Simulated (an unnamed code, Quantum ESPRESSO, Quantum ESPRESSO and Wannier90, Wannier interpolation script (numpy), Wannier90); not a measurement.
**CrTe2: anomalous Hall and Nernst conductivities from Wannier functions**

Aim: the intrinsic anomalous Hall and Nernst conductivities of CrTe2, and how far they are converged.

Program: Quantum ESPRESSO and Wannier90. Level of theory: PBE with U = 3.5 eV on Cr, plane waves, spinors with spin–orbit coupling; Wannier interpolation. Results are calculated unless marked as measured.

Report form: the programs' logs are mostly left out.

### 1. Starting point

Symmetry: P-3m1, No. 164, trigonal system. The conventional cell has a = 3.863 Å, b = 3.863 Å, c = 6.200 Å, α = 90.00°, β = 90.00°, γ = 120.00°. Cr has 6 Te at 2.71 Å nearest. Nearest to Te lie 3 Cr at 2.71 Å. Farther neighbours and most contacts between anions are not listed.

The cell is taken from the Materials Project. The cell comes from a database of computed structures and need not be a phase that has been made.

### 2. The state with spin–orbit coupling

Without spin–orbit coupling the anomalous Hall conductivity of a collinear magnet vanishes, so the run uses two-component states. It also sets the energy scale for the windows of the Wannier step. With the coupling on, the direction of the moments lowers the symmetry and decides which components may be finite.

Starting order: parallel moments, majority spin along (0.00, 0.00, 1.00).

scf.in reads:

```
&control
  calculation = 'scf', prefix = 'w', outdir = './tmp', pseudo_dir = './pseudo'
/
&system
  ibrav = 0, nat = 3, ntyp = 2
  ecutwfc = 71
  occupations = 'smearing', smearing = 'fd', degauss = 0.003675
  nbnd = 59
  noncolin = .true., lspinorb = .true.
  starting_magnetization(1) = 0.321, angle1(1) = 0.0000, angle2(1) = 0.0000
/
&electrons
  conv_thr = 1e-09, mixing_beta = 0.4, mixing_mode = 'plain', electron_maxstep = 100
/
CELL_PARAMETERS angstrom
 3.86325959 0.00000000 0.00000000
 -1.93162980 3.34568095 0.00000000
 0.00000000 0.00000000 6.19955321
ATOMIC_SPECIES
 Cr 1.0 Cr.upf
 Te 1.0 Te.upf
ATOMIC_POSITIONS crystal
 Cr 0.00000000 0.00000000 0.50000000
 Te 0.33333333 0.66666667 0.25212453
 Te 0.66666667 0.33333333 0.74787547
K_POINTS automatic
 5 5 3 0 0 0
HUBBARD ortho-atomic
 U Cr-3d 3.5
```

Started as:

```
> OMP_NUM_THREADS=1 mpirun -n 4 pw.x -nk 4 -in scf.in > scf.out
```

It took 56 s on 4 MPI ranks of Arm Neoverse V1, shared host.

Read from the output:

```yaml
fermi_energy: 9.881 eV
magnetization: 0, 0, 2.79 μB
absolute_magnetization: 4.63 μB
```

Spin moment in the sphere by atom:

| atom | x (μB) | y (μB) | z (μB) | size |
| --- | --- | --- | --- | --- |
| Cr1 | 0.00 | 0.00 | 3.41 | 3.41 |
| Te2 | 0.00 | 0.00 | -0.27 | 0.27 |
| Te3 | 0.00 | 0.00 | -0.27 | 0.27 |

The run ends ferromagnetic, in the typed pattern.

### 3. Reference path

A path that lies mostly off the mesh serves as the test of the interpolation.

bands.in reads:

```
&control
  calculation = 'bands', prefix = 'w', outdir = './tmp', pseudo_dir = './pseudo', verbosity = 'low'
/
&system
  ibrav = 0, nat = 3, ntyp = 2
  ecutwfc = 71
  occupations = 'smearing', smearing = 'fd', degauss = 0.003675
  nbnd = 59
  noncolin = .true., lspinorb = .true.
  starting_magnetization(1) = 0.321, angle1(1) = 0.0000, angle2(1) = 0.0000
/
&electrons
  conv_thr = 1e-09, mixing_beta = 0.4, mixing_mode = 'plain', electron_maxstep = 100, diago_full_acc = .true.
/
CELL_PARAMETERS angstrom
 3.86325959 0.00000000 0.00000000
 -1.93162980 3.34568095 0.00000000
 0.00000000 0.00000000 6.19955321
ATOMIC_SPECIES
 Cr 1.0 Cr.upf
 Te 1.0 Te.upf
ATOMIC_POSITIONS crystal
 Cr 0.00000000 0.00000000 0.50000000
 Te 0.33333333 0.66666667 0.25212453
 Te 0.66666667 0.33333333 0.74787547
K_POINTS crystal_b
6
 0.00000000 0.00000000 0.00000000 10
 0.50000000 -0.00000000 0.00000000 10
 0.33333333 0.33333333 0.00000000 10
 0.00000000 0.00000000 0.00000000 10
 0.00000000 0.00000000 0.50000000 10
 0.50000000 -0.00000000 0.50000000 10
HUBBARD ortho-atomic
 U Cr-3d 3.5
```

Started as:

```
> OMP_NUM_THREADS=1 mpirun -n 4 pw.x -nk 4 -in bands.in > bands.out
```

Elapsed: 2.1 min, on 4 MPI ranks.

### 4. States on the Wannier mesh

This interface needs every point of a uniform mesh, without symmetry, and many empty states for the outer window.

nscf.in reads:

```
&control
  calculation = 'nscf', prefix = 'w', outdir = './tmp', pseudo_dir = './pseudo', verbosity = 'low'
/
&system
  ibrav = 0, nat = 3, ntyp = 2
  ecutwfc = 71
  occupations = 'smearing', smearing = 'fd', degauss = 0.003675
  nbnd = 72
  noncolin = .true., lspinorb = .true.
  starting_magnetization(1) = 0.321, angle1(1) = 0.0000, angle2(1) = 0.0000
  nosym = .true., noinv = .true.
/
&electrons
  conv_thr = 1e-09, mixing_beta = 0.4, mixing_mode = 'plain', electron_maxstep = 100, diago_full_acc = .true.
/
CELL_PARAMETERS angstrom
 3.86325959 0.00000000 0.00000000
 -1.93162980 3.34568095 0.00000000
 0.00000000 0.00000000 6.19955321
ATOMIC_SPECIES
 Cr 1.0 Cr.upf
 Te 1.0 Te.upf
ATOMIC_POSITIONS crystal
 Cr 0.00000000 0.00000000 0.50000000
 Te 0.33333333 0.66666667 0.25212453
 Te 0.66666667 0.33333333 0.74787547
K_POINTS crystal
48
 0.0000000000 0.0000000000 0.0000000000 0.02083333
 0.0000000000 0.0000000000 0.3333333333 0.02083333
 0.0000000000 0.0000000000 0.6666666667 0.02083333
 ... (the rest of the uniform mesh)
HUBBARD ortho-atomic
 U Cr-3d 3.5
```

Started as:

```
> OMP_NUM_THREADS=1 mpirun -n 4 pw.x -nk 4 -in nscf.in > nscf.out
```

It took 2.6 min on 4 MPI ranks.

### 5. Overlaps, projections and spin matrices

Overlaps between neighbouring points give spreads and the position operator; the spin matrices serve the spin current.

pw2wan.in reads:

```
&inputpp
  outdir = './tmp', prefix = 'w', seedname = 'w'
  write_mmn = .true., write_amn = .true., write_spn = .true., spn_formatted = .true.
/
```

Started as:

```
> OMP_NUM_THREADS=1 mpirun -n 4 pw2wannier90.x -in pw2wan.in > pw2wannier90.out
```

The job ended after 29 s (4 MPI ranks; 1.9 min of CPU time).

### 6. Wannier90

The subspace is chosen for smoothness across the zone with the frozen states kept; with no localisation steps the functions are the projections of the trial orbitals on that subspace.

w.win reads:

```
num_wann = 28
num_bands = 44
exclude_bands = 1-28
dis_win_max = 20.99
dis_froz_max = 11.88
dis_num_iter = 40
dis_conv_tol = 1e-7
dis_mix_ratio = 0.8
num_iter = 0
conv_tol = 1e-6
conv_window = 4
num_print_cycles = 50
guiding_centres = true
spinors = true
spn_formatted = true
write_u_matrices = true
begin projections
f=0.000000,0.000000,0.500000:s;d
f=0.333333,0.666667,0.252125:s;p
f=0.666667,0.333333,0.747875:s;p
end projections
begin unit_cell_cart
ang
 3.86325959 0.00000000 0.00000000
 -1.93162980 3.34568095 0.00000000
 0.00000000 0.00000000 6.19955321
end unit_cell_cart
begin atoms_frac
Cr 0.00000000 0.00000000 0.50000000
Te 0.33333333 0.66666667 0.25212453
Te 0.66666667 0.33333333 0.74787547
end atoms_frac
mp_grid = 4 4 3
begin kpoints
 0.0000000000 0.0000000000 0.0000000000
 0.0000000000 0.0000000000 0.3333333333
 0.0000000000 0.0000000000 0.6666666667
 ... (the rest of the uniform mesh)
end kpoints
```

Started as:

```
> OMP_NUM_THREADS=1 mpirun -n 4 wannier90.x w > wannier90.out
```

Wannier90's subspace iteration was stopped at its cap, which is common practice; the check of the interpolation is the first test of the model.

Read from the output:

- gauge-invariant spread: 37.70 Å²
- diagonal spread: 0.07165 Å²
- off-diagonal spread: 14.57 Å²
- total spread: 52.34 Å²

### 7. Check of the interpolation

Before any sum the model is held against the path.

w.win reads:

```
(the same file with)
geninterp = true
```

Started as:

```
> OMP_NUM_THREADS=1 postw90.x w > geninterp.out
```

Wannier model against the run's bands. The electronic bands at the labelled points (eV, zero at the Fermi level; # counts the bands kept):

| point | #10 | #11 | #12 | #13 | #14 | #15 | #16 | #17 |
| --- | --- | --- | --- | --- | --- | --- | --- | --- |
| Γ | 0.33 | 0.47 | 1.30 | 1.56 | 1.60 | 1.80 | 2.18 | 2.71 |
| halfway | -1.18 | -1.05 | -0.28 | -0.08 | 0.21 | 0.41 | 2.19 | 2.60 |
| M | -2.05 | -1.52 | -1.35 | -1.26 | -1.12 | -0.70 | 1.27 | 2.59 |
| halfway | -2.18 | -2.15 | -1.61 | -1.38 | -1.29 | -0.70 | 1.19 | 1.48 |
| K | -2.25 | -2.08 | -1.84 | -1.72 | -1.15 | -1.05 | 0.76 | 0.85 |
| halfway | -1.46 | -1.32 | -1.10 | -0.53 | 0.22 | 1.07 | 1.48 | 2.31 |
| Γ | 0.33 | 0.47 | 1.30 | 1.56 | 1.60 | 1.80 | 2.18 | 2.71 |
| halfway | -0.28 | 0.03 | 0.86 | 0.87 | 1.15 | 1.41 | 2.38 | 2.92 |
| A | -0.66 | -0.51 | 0.36 | 0.65 | 1.01 | 1.29 | 2.54 | 3.09 |
| halfway | -1.02 | -0.71 | -0.64 | -0.33 | -0.11 | 0.33 | 1.18 | 2.17 |
| L | -1.35 | -1.11 | -0.98 | -0.92 | -0.32 | -0.23 | 1.78 | 2.14 |

The same for DFT:

| point | #10 | #11 | #12 | #13 | #14 | #15 | #16 | #17 |
| --- | --- | --- | --- | --- | --- | --- | --- | --- |
| Γ | 0.33 | 0.47 | 1.30 | 1.56 | 1.60 | 1.80 | 2.16 | 2.68 |
| M | -2.05 | -1.52 | -1.35 | -1.26 | -1.12 | -0.70 | 1.27 | 2.58 |
| K | -2.01 | -1.93 | -1.78 | -1.59 | -0.96 | -0.90 | 0.70 | 0.76 |
| Γ | 0.33 | 0.47 | 1.30 | 1.56 | 1.60 | 1.80 | 2.16 | 2.68 |
| A | -0.64 | -0.51 | 0.35 | 0.64 | 1.00 | 1.29 | 2.53 | 3.09 |
| L | -1.27 | -1.08 | -1.00 | -0.94 | -0.38 | -0.29 | 1.79 | 2.17 |

Numbers from this step:

* miss along the path near the Fermi energy, r.m.s.: 0.0595 eV
* miss along the path near the Fermi energy, largest: 0.2911 eV

### 8. Hall conductivity by postw90

postw90 sums the same curvature point by point at zero temperature, here on a coarse mesh as a check of size and sign.

w.win reads:

```
(the same file with)
berry = true
berry_task = ahc
berry_kmesh = 24 24 18
berry_curv_adpt_kmesh = 3
berry_curv_adpt_kmesh_thresh = 200
fermi_energy_min = 8.8807
fermi_energy_max = 10.8807
fermi_energy_step = 0.1
```

Started as:

```
> OMP_NUM_THREADS=1 mpirun -n 4 postw90.x w > ahc.out
```

T = 0 K, mesh [24, 24, 18]. Table of anomalous Hall conductivity by shift of the Fermi energy, zero at the Fermi energy typed for the model:

| shift of the Fermi energy (eV) | yz (S/cm) | zx (S/cm) | xy (S/cm) |
| --- | --- | --- | --- |
| -1.000 | -62.4 | -144 | 323 |
| -0.900 | -104 | -113 | 33 |
| -0.800 | -44.3 | 52.7 | -81.4 |
| -0.700 | 0.5 | 18.1 | -55.1 |
| -0.600 | -2.9 | 79 | 132 |
| -0.500 | 10.3 | 240 | 164 |
| -0.400 | 7.4 | 49.9 | 122 |
| -0.300 | 20.5 | 59.3 | 144 |
| -0.200 | 25.9 | 44.7 | 51.8 |
| -0.100 | -4.6 | 34.9 | 36.2 |
| 0.000 | -12.9 | 13.3 | -3.1 |
| 0.100 | 2.4 | -6.6 | -82.2 |
| 0.200 | 1.6 | -3.3 | -38.1 |
| 0.300 | -13.5 | -41.8 | -26.4 |
| 0.400 | -5.8 | 8.5 | -85.6 |
| 0.500 | 7.7 | 24.3 | -36.8 |
| 0.600 | 22.7 | 10.5 | -18.9 |
| 0.700 | 28.6 | 23.7 | 30.9 |
| 0.800 | -3.4 | 0.5 | 59.3 |
| 0.900 | 1.2 | -5.5 | -28 |
| 1.000 | 8.8 | 13 | -80.4 |

The scan is centred on the Fermi energy typed for the model. At zero temperature and on this coarse mesh it is a rough check.

### 9. Berry-phase sums

The Berry curvature peaks sharply where spin–orbit coupling splits states near the Fermi energy, so the sum is repeated on finer meshes, and a temperature smooths the occupation step.

A script takes Wannier90's subspace and gauge as they are, with no iterations of its own, and reads the exact spin matrices. Pairs of states closer than 0.02 eV are damped in the spin and orbital sums (the key broadening serves the optics alone). Meshes are rounded to multiples of the Wannier mesh, and the results are averaged over the point group, which imposes its zeros and equalities. Vectors are given as (σ_yz, σ_zx, σ_xy). The axis is that of the majority spin, which the programs print as a positive magnetization (up less down electrons); the magnetic moment of electrons points against their spin, so papers that count along it give the other sign.

berry.in reads:

```
seed = w
model = wannier90
reduce_mesh = true
fermi_energy = 9.88073
temperature = 200
threads = 4
electrons = 18
moments = 0.000 0.000 3.408  -0.000 0.000 -0.270  -0.000 0.000 -0.270
meshes = 28 28 21  56 56 42  84 84 63
outer_window = -2.56 20.99
frozen_window = -2.56 11.88
broadening = 0.2
plane = -0.5 -0.5 -0.0  1 0 0  0 1 0
plane_points = 61
node_window = 0.2
node_mesh = 14
```

Started as:

```
> python berry.py berry.in
```

The job ended after 40 s (4 threads; peak memory 0.19 GiB).

The model misses the run's bands near the Fermi energy by more than 50 meV r.m.s. or 400 meV, so its sums are not taken as properties.

Read from the output:

```
least singular value of the projections            : 0.2886
miss along the path near the Fermi energy, r.m.s.  : 0.0595 eV
miss along the path near the Fermi energy, largest : 0.2911 eV
```

### 10. Spin Hall conductivity by postw90

postw90 gives one component by its own formula, as a check of size and sign.

w.win reads:

```
(the same file with)
berry = true
berry_task = shc
shc_method = qiao
berry_kmesh = 24 24 18
shc_alpha = 1
shc_beta = 2
shc_gamma = 3
kubo_adpt_smr = false
kubo_smr_fixed_en_width = 0.1
fermi_energy_min = 8.8807
fermi_energy_max = 10.8807
fermi_energy_step = 0.1
```

Started as:

```
> OMP_NUM_THREADS=1 mpirun -n 4 postw90.x w > shc.out
```

T = 0 K, mesh [24, 24, 18]. Table of spin Hall conductivity, z:xy by shift of the Fermi energy, zero at the Fermi energy typed for the model:

| shift of the Fermi energy (eV) | spin Hall conductivity, z:xy ((hbar/e) S/cm) |
| --- | --- |
| -1.000 | 615 |
| -0.900 | 484 |
| -0.800 | 352 |
| -0.700 | 326 |
| -0.600 | 398 |
| -0.500 | 364 |
| -0.400 | 362 |
| -0.300 | 315 |
| -0.200 | 332 |
| -0.100 | 298 |
| 0.000 | 325 |
| 0.100 | 335 |
| 0.200 | 304 |
| 0.300 | 278 |
| 0.400 | 317 |
| 0.500 | 243 |
| 0.600 | 210 |
| 0.700 | 231 |
| 0.800 | 196 |
| 0.900 | 235 |
| 1.000 | 209 |

The scan is centred on the Fermi energy typed for the model. At zero temperature and on this coarse mesh it is a rough check.

### 11. Outcome

| Property | Result |
| --- | --- |
| Hall conductivities | none obtained |

In words: No Hall value is taken from this chain: the model missed its limits, as told above.

[Logs and program files are shortened in this print: banners, set-up blocks, solver, clock and traceback lines can be left out without a mark of their own.]

[Logs are printed without paths, hosts, clocks, repeated set-up lines and the standing remarks that a program may print on its own settings, such as how far it seeks lower states.]

[Hosts, paths, dates, database ids (printed as entryN), source tags and the programs' standing remarks are cut or masked in the printed files.]

[Where a cell is said to come from a database of computed structures, the database is the Materials Project.]

[Lattice constants of own cells that a recipe calls measured were typed without a cited source.]

[This study's Quantum ESPRESSO runs used version 7.5.]
